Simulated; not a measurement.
# H_i (bond centre, by O) (+1) in a 80-atom cell of Al2O3 (R-3c)

Aim: the structure, spin and electronic states of H_i (bond centre, by O) in Al2O3 (R-3c) with charge +1. The model is a cell of 80 host atoms with 1 H put in.

Program: an electronic-structure code. Level of theory: plane-wave PAW DFT, PBE; relaxation and single points of a defect supercell at fixed charge in a uniform background. Results are calculated unless marked as measured.

### 1. The starting structure

The cell holds 81 atoms: 32 Al, 48 O and 1 H. Cell: a = 10.361 Å, b = 10.361 Å, c = 10.361 Å, α = 55.3°, β = 55.3°, γ = 55.3°. It derives from Al2O3 (space group R-3c). Nearest the centre at fractional (0.526, 0.352, 0.449): H81 at 0.00 Å, Al2 at 0.94 Å, O49 at 0.94 Å, O18 at 2.15 Å, O47 at 2.21 Å, O20 at 2.25 Å, O26 at 2.25 Å, Al53 at 2.25 Å. The cell carries charge +1.

Known beforehand: the electronic dielectric constant, (3.29, 3.29, 3.26), and the static one, (9.66, 9.66, 11.75), from a response run on this crystal (DFPT, PBEsol) at that run's own cell.

The cell's shortest repeat is 9.6 Å.

### 2. Relaxing the atoms, PBE

Each atom starts 0.05 Å or so off its site in a random direction. Forces are taken at the zone centre alone. The cell holds 1 electron fewer than the neutral one, with a uniform background that keeps it neutral on the whole.

qp1.relax_smeared/input.yaml reads:

```yaml
crystal:
  lattice:
    - [4.80788353, 2.77583285, 8.7484142]
    - [-4.80788353, 2.77583285, 8.7484142]
    - [0.0, -5.5516657, 8.7484142]
  atoms:
    - { symbol: Al, position: [0.32394385, 0.32394385, 0.32394385] }
    - { symbol: Al, position: [0.42605615, 0.42605615, 0.42605615] }
    - { symbol: Al, position: [0.07394385, 0.07394385, 0.07394385] }
    - { symbol: Al, position: [0.17605615, 0.17605615, 0.17605615] }
    - { symbol: O, position: [0.22192543, 0.02807457, 0.375] }
    - { symbol: O, position: [0.47192543, 0.125, 0.27807457] }
    - { symbol: O, position: [0.02807457, 0.375, 0.22192543] }
    - { symbol: O, position: [0.375, 0.22192543, 0.02807457] }
    - { symbol: O, position: [0.125, 0.27807457, 0.47192543] }
    - { symbol: O, position: [0.27807457, 0.47192543, 0.125] }
    - { symbol: Al, position: [0.32394385, 0.32394385, 0.82394385] }
    - { symbol: Al, position: [0.42605615, 0.42605615, 0.92605615] }
    - { symbol: Al, position: [0.07394385, 0.07394385, 0.57394385] }
    - { symbol: Al, position: [0.17605615, 0.17605615, 0.67605615] }
    - { symbol: O, position: [0.22192543, 0.02807457, 0.875] }
    - { symbol: O, position: [0.47192543, 0.125, 0.77807457] }
    - { symbol: O, position: [0.02807457, 0.375, 0.72192543] }
    - { symbol: O, position: [0.375, 0.22192543, 0.52807457] }
    - { symbol: O, position: [0.125, 0.27807457, 0.97192543] }
    - { symbol: O, position: [0.27807457, 0.47192543, 0.625] }
    - { symbol: Al, position: [0.32394385, 0.82394385, 0.32394385] }
    - { symbol: Al, position: [0.42605615, 0.92605615, 0.42605615] }
    - { symbol: Al, position: [0.07394385, 0.57394385, 0.07394385] }
    - { symbol: Al, position: [0.17605615, 0.67605615, 0.17605615] }
    - { symbol: O, position: [0.22192543, 0.52807457, 0.375] }
    - { symbol: O, position: [0.47192543, 0.625, 0.27807457] }
    - { symbol: O, position: [0.02807457, 0.875, 0.22192543] }
    - { symbol: O, position: [0.375, 0.72192543, 0.02807457] }
    - { symbol: O, position: [0.125, 0.77807457, 0.47192543] }
    - { symbol: O, position: [0.27807457, 0.97192543, 0.125] }
    - { symbol: Al, position: [0.32394385, 0.82394385, 0.82394385] }
    - { symbol: Al, position: [0.42605615, 0.92605615, 0.92605615] }
    - { symbol: Al, position: [0.07394385, 0.57394385, 0.57394385] }
    - { symbol: Al, position: [0.17605615, 0.67605615, 0.67605615] }
    - { symbol: O, position: [0.22192543, 0.52807457, 0.875] }
    - { symbol: O, position: [0.47192543, 0.625, 0.77807457] }
    - { symbol: O, position: [0.02807457, 0.875, 0.72192543] }
    - { symbol: O, position: [0.375, 0.72192543, 0.52807457] }
    - { symbol: O, position: [0.125, 0.77807457, 0.97192543] }
    - { symbol: O, position: [0.27807457, 0.97192543, 0.625] }
    - { symbol: Al, position: [0.82394385, 0.32394385, 0.32394385] }
    - { symbol: Al, position: [0.92605615, 0.42605615, 0.42605615] }
    - { symbol: Al, position: [0.57394385, 0.07394385, 0.07394385] }
    - { symbol: Al, position: [0.67605615, 0.17605615, 0.17605615] }
    - { symbol: O, position: [0.72192543, 0.02807457, 0.375] }
    - { symbol: O, position: [0.97192543, 0.125, 0.27807457] }
    - { symbol: O, position: [0.52807457, 0.375, 0.22192543] }
    - { symbol: O, position: [0.875, 0.22192543, 0.02807457] }
    - { symbol: O, position: [0.625, 0.27807457, 0.47192543] }
    - { symbol: O, position: [0.77807457, 0.47192543, 0.125] }
    - { symbol: Al, position: [0.82394385, 0.32394385, 0.82394385] }
    - { symbol: Al, position: [0.92605615, 0.42605615, 0.92605615] }
    - { symbol: Al, position: [0.57394385, 0.07394385, 0.57394385] }
    - { symbol: Al, position: [0.67605615, 0.17605615, 0.67605615] }
    - { symbol: O, position: [0.72192543, 0.02807457, 0.875] }
    - { symbol: O, position: [0.97192543, 0.125, 0.77807457] }
    - { symbol: O, position: [0.52807457, 0.375, 0.72192543] }
    - { symbol: O, position: [0.875, 0.22192543, 0.52807457] }
    - { symbol: O, position: [0.625, 0.27807457, 0.97192543] }
    - { symbol: O, position: [0.77807457, 0.47192543, 0.625] }
    - { symbol: Al, position: [0.82394385, 0.82394385, 0.32394385] }
    - { symbol: Al, position: [0.92605615, 0.92605615, 0.42605615] }
    - { symbol: Al, position: [0.57394385, 0.57394385, 0.07394385] }
    - { symbol: Al, position: [0.67605615, 0.67605615, 0.17605615] }
    - { symbol: O, position: [0.72192543, 0.52807457, 0.375] }
    - { symbol: O, position: [0.97192543, 0.625, 0.27807457] }
    - { symbol: O, position: [0.52807457, 0.875, 0.22192543] }
    - { symbol: O, position: [0.875, 0.72192543, 0.02807457] }
    - { symbol: O, position: [0.625, 0.77807457, 0.47192543] }
    - { symbol: O, position: [0.77807457, 0.97192543, 0.125] }
    - { symbol: Al, position: [0.82394385, 0.82394385, 0.82394385] }
    - { symbol: Al, position: [0.92605615, 0.92605615, 0.92605615] }
    - { symbol: Al, position: [0.57394385, 0.57394385, 0.57394385] }
    - { symbol: Al, position: [0.67605615, 0.67605615, 0.67605615] }
    - { symbol: O, position: [0.72192543, 0.52807457, 0.875] }
    - { symbol: O, position: [0.97192543, 0.625, 0.77807457] }
    - { symbol: O, position: [0.52807457, 0.875, 0.72192543] }
    - { symbol: O, position: [0.875, 0.72192543, 0.52807457] }
    - { symbol: O, position: [0.625, 0.77807457, 0.97192543] }
    - { symbol: O, position: [0.77807457, 0.97192543, 0.625] }
    - { symbol: H, position: [0.525524, 0.35206, 0.448988] }
  host:
    repeats: [2, 2, 2]
    atoms:
      - { symbol: Al, position: [0.64788771, 0.64788771, 0.64788771] }
      - { symbol: Al, position: [0.85211229, 0.85211229, 0.85211229] }
      # ... 8 more atoms of the perfect host
total_charge: 1
basis:
  ecutwfc: 420
  xc_grid: 2
hamiltonian:
  xc: pbe
  pseudopotentials: { kind: paw, paw: { folder: soft_1 } }
kpoints:
  mp_grid: { grid: [1, 1, 1] }
scf:
  occupations: { method: fermi_dirac, width: 0.01 }
  max_iter: 80
output:
  forces: true
  charged_corrections:
    epsilon: [3.29, 3.29, 3.26]
    static_epsilon: [9.66, 9.66, 11.75]
    defect_position: [0.525524, 0.35206, 0.448988]
relax:
  f_tol: 0.01
  max_steps: 80
  random_displacement: { amplitude: 0.05, seed: 3670 }
checkpoint:
  write: "../qp1.relax_smeared.run"
  compress: false
  write_wavefunctions: true
  write_every: 100000
```

Launch:

```
$ dft run input.yaml --threads 4 --pin off --max-ram 7536MiB --backend cpu --events-out ev --progress --plain --runs-dir out
```

Numbers of over 12 decimals in the logs are rounded to 6 here.

The log of the run:

```text
[... repeated set-up lines and file paths are left out, and long positions are rounded to six places ...]
Engine: dft, aarch64-unknown-linux-gnu
Pseudopotentials: kind: paw
Pseudopotential: Al, paw, valence charge 3, recommended cutoff 420 eV (normal), soft_1/Al.paw
Pseudopotential: O, paw, valence charge 6, recommended cutoff 420 eV (normal), soft_1/O.paw
Pseudopotential: H, paw, valence charge 1, recommended cutoff 420 eV (normal), soft_1/H.paw
Functional definition: PBE
  parameter kappa = 0.804
  parameter beta = 0.066725
  exchange = pbe_x(kappa = kappa, mu = beta*pi^2/3)
  correlation = pbe_c(beta = beta)
Crystal: 81 atoms, lattice volume = 700.532 Å³
Basis set: ecut = 420 eV, 13721 PW (Γ), exchange–correlation on 144×144×144 points (8 copies of the dense FFT grid, shifted against one another)
Bands: 273, of which v1, the nominal top of the filled ones, is band 192 counted from 1 (191 counted from 0)
Symmetry: 1 space group operations
k-points: 1
Non-local potential: Al, projectors of the file, l = 0: 2, l = 1: 2, l = 2: 1
Non-local potential: O, projectors of the file, l = 0: 2, l = 1: 2, l = 2: 1
Non-local potential: H, projectors of the file, l = 0: 2, l = 1: 1
PAW form: soft (Blöchl's): semilocal exchange-correlation on the pseudo side does not see the compensation charge
PAW one-centre angular grid: Al, 110 points (default); XC on 64 Gauss nodes
PAW one-centre angular grid: O, 110 points (default); XC on 64 Gauss nodes
PAW one-centre angular grid: H, 110 points (default); XC on 64 Gauss nodes
Initial density: superposition of atomic densities (chi_scale 0.1, normalization cell, long waves kept (reshape's long-wave potential 0.06 eV rms))
Initial wavefunctions: pseudopotential atomic-orbital guess
Functional: x = pbe(κ = 0.804, μ = 0.219515), c = pbe(β = 0.066725)
SCF iter   1: F=—  HF=-44600.185493 eV  |F-HF|=—  |Δ(HF+E_count)|=         —  Δρ=1.35e-1  dr2=1.20e2  ethr=3.10e-3  ⟨swp⟩=6.0  Hψ=1217  notcnv=0  defer=53
preconditioner: auto → Resta (q_TF=auto, 2.468 Å⁻¹)  ε∞=3.3  [insulator: Δε(μ)=6.405 eV  Ē_g=18.161 eV  σ=0.010 eV  W_gap=1.00  n_scr=174 (ndim 8)  ℏωp=27.5 eV  f_vac=0.000  D(μ)=0.00/eV (n_scr^D=0)  ε∞_Penn≈3.3]
SCF iter   2: F=—  HF=-44568.816435 eV  |F-HF|=—  |Δ(HF+E_count)|=    3.14e1  Δρ=4.47e-2  dr2=6.86e0  ethr=3.10e-3  ⟨swp⟩=3.0  Hψ=513  notcnv=0  defer=77
SCF iter   3: F=—  HF=-44567.886229 eV  |F-HF|=—  |Δ(HF+E_count)|=   9.30e-1  Δρ=2.28e-2  dr2=2.10e0  ethr=1.79e-3  ⟨swp⟩=2.0  Hψ=318  notcnv=0  defer=77
SCF iter   4: F=—  HF=-44567.816139 eV  |F-HF|=—  |Δ(HF+E_count)|=   7.01e-2  Δρ=2.54e-3  dr2=2.74e-2  ethr=5.47e-4  ⟨swp⟩=3.0  Hψ=346  notcnv=0  defer=77
SCF iter   5: F=—  HF=-44567.822681 eV  |F-HF|=—  |Δ(HF+E_count)|=   6.54e-3  Δρ=1.17e-3  dr2=6.45e-3  ethr=7.15e-6  ⟨swp⟩=3.0  Hψ=514  notcnv=0  defer=77
SCF iter   6: F=—  HF=-44567.824661 eV  |F-HF|=—  |Δ(HF+E_count)|=   1.98e-3  Δρ=4.25e-4  dr2=9.59e-4  ethr=1.68e-6  ⟨swp⟩=2.0  Hψ=392  notcnv=0  defer=77
SCF iter   7: F=—  HF=-44567.825812 eV  |F-HF|=—  |Δ(HF+E_count)|=   1.15e-3  Δρ=1.92e-4  dr2=1.92e-4  ethr=2.50e-7  ⟨swp⟩=3.0  Hψ=393  notcnv=0  defer=77
SCF iter   8: F=—  HF=-44567.825834 eV  |F-HF|=—  |Δ(HF+E_count)|=   2.22e-5  Δρ=2.76e-5  dr2=5.40e-6  ethr=5.00e-8  ⟨swp⟩=2.0  Hψ=388  notcnv=0  defer=77
SCF iter   9: F=-44567.825838 eV  HF=-44567.825838 eV  |F-HF|=4.28e-7  |Δ(HF+E_count)|=   4.08e-6  Δρ=1.24e-5  dr2=7.54e-7  ethr=6.51e-10  ⟨swp⟩=4.0  Hψ=805  notcnv=0
SCF 1 converged in 9 iterations: F = -44567.825838 eV  dr2 = 7.54e-7
  greatest PAW one-centre occupation: 0.868 electrons in one spin orbital (limit 2), on the O atom at site 48 (counted from 0), in its partial waves of l = 0
relax step   1: F+E_penalty+E_count = -44567.82583792 eV  Δ(F+E_penalty+E_count) = +0.000e0 eV  max|allowed force component| = 3.675e1 eV/Å  Δτ_max = 0.0000 Å  (9 SCF iters, dr2 threshold 2.50e-6 eV, accepted)
[... the SCF cycles and remarks between the steps are left out from here to the last step ...]
relax step   2: F+E_penalty+E_count = -44574.98347246 eV  Δ(F+E_penalty+E_count) = -7.158e0 eV  max|allowed force component| = 1.657e1 eV/Å  Δτ_max = 0.1090 Å  (6 SCF iters, dr2 threshold 1.00e-4 eV, accepted)
relax step   3: F+E_penalty+E_count = -44578.34316882 eV  Δ(F+E_penalty+E_count) = -3.360e0 eV  max|allowed force component| = 6.383e0 eV/Å  Δτ_max = 0.1699 Å  (6 SCF iters, dr2 threshold 1.00e-4 eV, accepted)
relax step   4: F+E_penalty+E_count = -44579.78939308 eV  Δ(F+E_penalty+E_count) = -1.446e0 eV  max|allowed force component| = 1.840e0 eV/Å  Δτ_max = 0.1703 Å  (6 SCF iters, dr2 threshold 1.00e-4 eV, accepted)
relax step   5: F+E_penalty+E_count = -44580.18764711 eV  Δ(F+E_penalty+E_count) = -3.983e-1 eV  max|allowed force component| = 1.826e0 eV/Å  Δτ_max = 0.2000 Å  (5 SCF iters, dr2 threshold 1.00e-4 eV, accepted)
relax step   6: F+E_penalty+E_count = -44580.52836984 eV  Δ(F+E_penalty+E_count) = -3.407e-1 eV  max|allowed force component| = 1.678e0 eV/Å  Δτ_max = 0.2000 Å  (5 SCF iters, dr2 threshold 1.00e-4 eV, accepted)
relax step   7: F+E_penalty+E_count = -44580.86259138 eV  Δ(F+E_penalty+E_count) = -3.342e-1 eV  max|allowed force component| = 1.921e0 eV/Å  Δτ_max = 0.1976 Å  (5 SCF iters, dr2 threshold 1.00e-4 eV, accepted)
relax step   8: F+E_penalty+E_count = -44581.15742218 eV  Δ(F+E_penalty+E_count) = -2.948e-1 eV  max|allowed force component| = 1.802e0 eV/Å  Δτ_max = 0.2000 Å  (5 SCF iters, dr2 threshold 1.00e-4 eV, accepted)
relax step   9: F+E_penalty+E_count = -44581.40418510 eV  Δ(F+E_penalty+E_count) = -2.468e-1 eV  max|allowed force component| = 6.841e-1 eV/Å  Δτ_max = 0.2000 Å  (5 SCF iters, dr2 threshold 1.00e-4 eV, accepted)
relax step  10: F+E_penalty+E_count = -44581.47173562 eV  Δ(F+E_penalty+E_count) = -6.755e-2 eV  max|allowed force component| = 1.918e-1 eV/Å  Δτ_max = 0.2000 Å  (5 SCF iters, dr2 threshold 6.75e-5 eV, accepted)
relax step  11: F+E_penalty+E_count = -44581.46426567 eV  Δ(F+E_penalty+E_count) = +7.470e-3 eV  max|allowed force component| = 2.460e-1 eV/Å  Δτ_max = 0.0605 Å  (6 SCF iters, dr2 threshold 2.89e-6 eV, rejected (line search))
relax step  12: F+E_penalty+E_count = -44581.47585570 eV  Δ(F+E_penalty+E_count) = -4.120e-3 eV  max|allowed force component| = 5.889e-2 eV/Å  Δτ_max = 0.0303 Å  (7 SCF iters, accepted)
relax step  13: F+E_penalty+E_count = -44581.47631742 eV  Δ(F+E_penalty+E_count) = -4.617e-4 eV  max|allowed force component| = 3.213e-3 eV/Å  Δτ_max = 0.0135 Å  (5 SCF iters, dr2 threshold 2.73e-7 eV, accepted)
iter 1 solved again at ethr=2.53e-11 eV; its pass at ethr=3.10e-3 eV (dr2=9.72e-8 eV) is discarded
SCF iter   1: F=—  HF=-44581.476352 eV  |F-HF|=—  |Δ(HF+E_count)|=         —  Δρ=4.52e-6  dr2=9.72e-8  ethr=2.53e-11  ⟨swp⟩=1.0  Hψ=758  notcnv=0  defer=56
SCF iter   2: F=-44581.476317 eV  HF=-44581.476317 eV  |F-HF|=9.02e-10  |Δ(HF+E_count)|=   3.47e-5  Δρ=1.21e-6  dr2=8.25e-9  ethr=2.53e-11  ⟨swp⟩=4.0  Hψ=805  notcnv=0
SCF 14 converged in 2 iterations: F = -44581.476317 eV  dr2 = 8.25e-9
relax step  14: F+E_penalty+E_count = -44581.47631747 eV  Δ(F+E_penalty+E_count) = -4.930e-8 eV  max|allowed force component| = 3.247e-3 eV/Å  Δτ_max = 0.0000 Å  (2 SCF iters, accepted)
NSCF: frozen V_eff on 1 k-points
the band table was solved once a step of the walk had ended and its energy, with any forces and stress, was formed, with the checks that follow a solve (1265 applications of the Hamiltonian). They found nothing against the state; [...]
SCF converged after 2 iterations
Free energy (F): -44581.476317 eV
Harris-Foulkes:  -44581.476317 eV  (|F-HF|=9.02e-10)
Internal energy: -44581.476317 eV  (E = F + TS)
E sigma→0 (E₀):  -44581.476317 eV
Fermi energy:    10.262410 eV
--- Per-component energies (eV) ---
  E_band       = 408.092929
  E_kinetic    = 9095.685731
  E_local      = -15937.285255  (includes V_loc(G=0)·N_el)
  E_nonlocal   = 2800.360486
  E_hartree    = 6054.188052
  E_xc         = -4727.063681
  E_vxc        = -5434.612709  (∫ρ·V_xc dr)
  E_paw        = -22857.046260  (= ΣΔE_a)
  E_vpaw       = -2224.469691  (= ΣTr[D̂ρ^β])
  E_aug_tail   = 0.037034  (compensation charges beyond the density's cutoff)
  E_ewald      = -19010.352425
  E_smearing   = -0.000000  (= −TS)
  E_closure    = 0.000000  (closes the sum)
  E_deformation_potential = 18.183677  (in the stress; not in F)
  Σ components = -44581.476317   (vs F -44581.476317, Δ=0.00e0)
--- Forces (eV/Å), atoms counted from 1 ---
  atom   1  Al     0.00034836     0.00039704    -0.00098662
  atom   2  Al    -0.00175029     0.00062239    -0.00174680
  [... 15 atoms left out ...]
  atom  18  O     -0.00042167     0.00019506     0.00078928
  [... 1 atom left out ...]
  atom  20  O      0.00007141     0.00085515    -0.00108566
  [... 5 atoms left out ...]
  atom  26  O      0.00014862    -0.00099395    -0.00024651
  [... 14 atoms left out ...]
  atom  41  Al    -0.00151849     0.00122761     0.00201288
  [... 5 atoms left out ...]
  atom  47  O      0.00007524    -0.00064345     0.00059011
  [... 1 atom left out ...]
  atom  49  O      0.00041042    -0.00256379    -0.00058027
  [... 3 atoms left out ...]
  atom  53  Al     0.00001133    -0.00173915    -0.00081266
  atom  54  Al     0.00126447    -0.00007492    -0.00060385
  [... 26 atoms left out ...]
  atom  81  H     -0.00049647    -0.00205067     0.00058916
  max |Σ_I F_I| component: 2.49e-5 eV/Å
--- Charged-cell corrections in eV (Makov–Payne, q = +1.000 e, ε = [9.660, 9.660, 11.750]) ---
  F (periodic)     = -44581.476317  (uncorrected; the corrections below are reported, never added to it)
  E_corr1          = +0.227064  (monopole, q²α_M/2ε̄L, of the cell on which ε is isotropic)
  F Makov-Payne    = -44581.249253  (F + E_corr1; no measured alignment; for a localised charge, not one spread in a band: unchecked)
  no potential alignment in this run, which stands beside a crystal: run the host's input off dft write-host-input, and read the two finished runs by dft place-levels (neither reads a slab, a wire or a sheet, whose cell leaves a vacuum)
--- Band table (eV) ---
  k-point 0: bands = ["-12.4495", "-11.4956", "-10.7094", "-10.6370", [... 265 left out ...] "20.2428", "20.2741", "20.2974", "20.3501"]
--- Relaxed structure (14 steps of the walk, 13 accepted, 0 SCFs on fresh bases) ---
  F+E_penalty+E_count = -44581.47631747 eV   max|allowed force component| = 3.247e-3 eV/Å
  atoms:
    - { symbol: Al, position: [0.321604, 0.321588, 0.320408] }
    - { symbol: Al, position: [0.411660, 0.434269, 0.415713] }
    [... 15 atoms left out ...]
    - { symbol: O, position: [0.375164, 0.222392, 0.525577] }
    [... 1 atom left out ...]
    - { symbol: O, position: [0.279693, 0.470986, 0.620279] }
    [... 5 atoms left out ...]
    - { symbol: O, position: [0.469605, 0.625818, 0.275546] }
    [... 14 atoms left out ...]
    - { symbol: Al, position: [0.835260, 0.327128, 0.313576] }
    [... 5 atoms left out ...]
    - { symbol: O, position: [0.525427, 0.376518, 0.219320] }
    [... 1 atom left out ...]
    - { symbol: O, position: [0.618589, 0.300140, 0.462457] }
    [... 3 atoms left out ...]
    - { symbol: Al, position: [0.568359, 0.067857, 0.579126] }
    - { symbol: Al, position: [0.686054, 0.160865, 0.687434] }
    [... 26 atoms left out ...]
    - { symbol: H, position: [0.570738, 0.373753, 0.525104] }
```

The job ended after 50 s (4 threads of Arm Neoverse V2, shared host; peak memory 0.96 GiB; 3 min of CPU time).

Relaxation path:

```csv
step,energy less that of the first step (eV),largest force component (eV/Å)
1,0.0000,36.7488
2,-7.1576,16.5746
3,-10.5173,6.3832
4,-11.9636,1.8403
5,-12.3618,1.8261
6,-12.7025,1.6778
7,-13.0368,1.9207
8,-13.3316,1.8019
9,-13.5783,0.6841
10,-13.6459,0.1918
11,-13.6384,0.2460
12,-13.6500,0.0589
13,-13.6505,0.0032
14,-13.6505,0.0032
```

Relaxation step 11 was tried and not accepted.

The atoms that moved most (Å, from the sites as typed, ahead of the random displacement, the mean shift of all atoms taken out):

```csv
atom,dx,dy,dz,length
H81,0.111,-0.242,1.253,1.281
Al2,-0.111,0.035,-0.143,0.184
O49,-0.139,0.091,0.055,0.175
Al54,0.119,-0.083,0.055,0.155
O57,0.040,0.072,-0.079,0.114
Al41,0.037,0.093,0.038,0.107
Al53,0.001,-0.066,-0.055,0.086
Al1,-0.002,0.001,-0.071,0.071
```

The largest force component ends at 0.0032 eV/Å, within the tolerance of 0.01 eV/Å. The energy fell by 13.65 eV, counted from the randomly displaced start.

Neighbours of H81 at the end:

```csv
atom,distance (Å)
O49,1.008
O57,1.715
Al54,2.046
Al2,2.130
O65,2.172
O20,2.317
Al41,2.325
Al73,2.448
```

(Part 1 of 2 ends here.)

[Logs are printed without paths, hosts, clocks, repeated set-up lines and the standing remarks that a program may print on its own settings, such as how far it seeks lower states.]

[Hosts, paths, dates, database ids (printed as entryN), source tags and the programs' standing remarks are cut or masked in the printed files.]

[A defect's name tells the site on which it was built; relaxed atoms can leave that site.]

[For some hosts the program warned that the k-mesh of the response run may be too coarse for force constants and the static dielectric constant; such warnings are not shown here.]
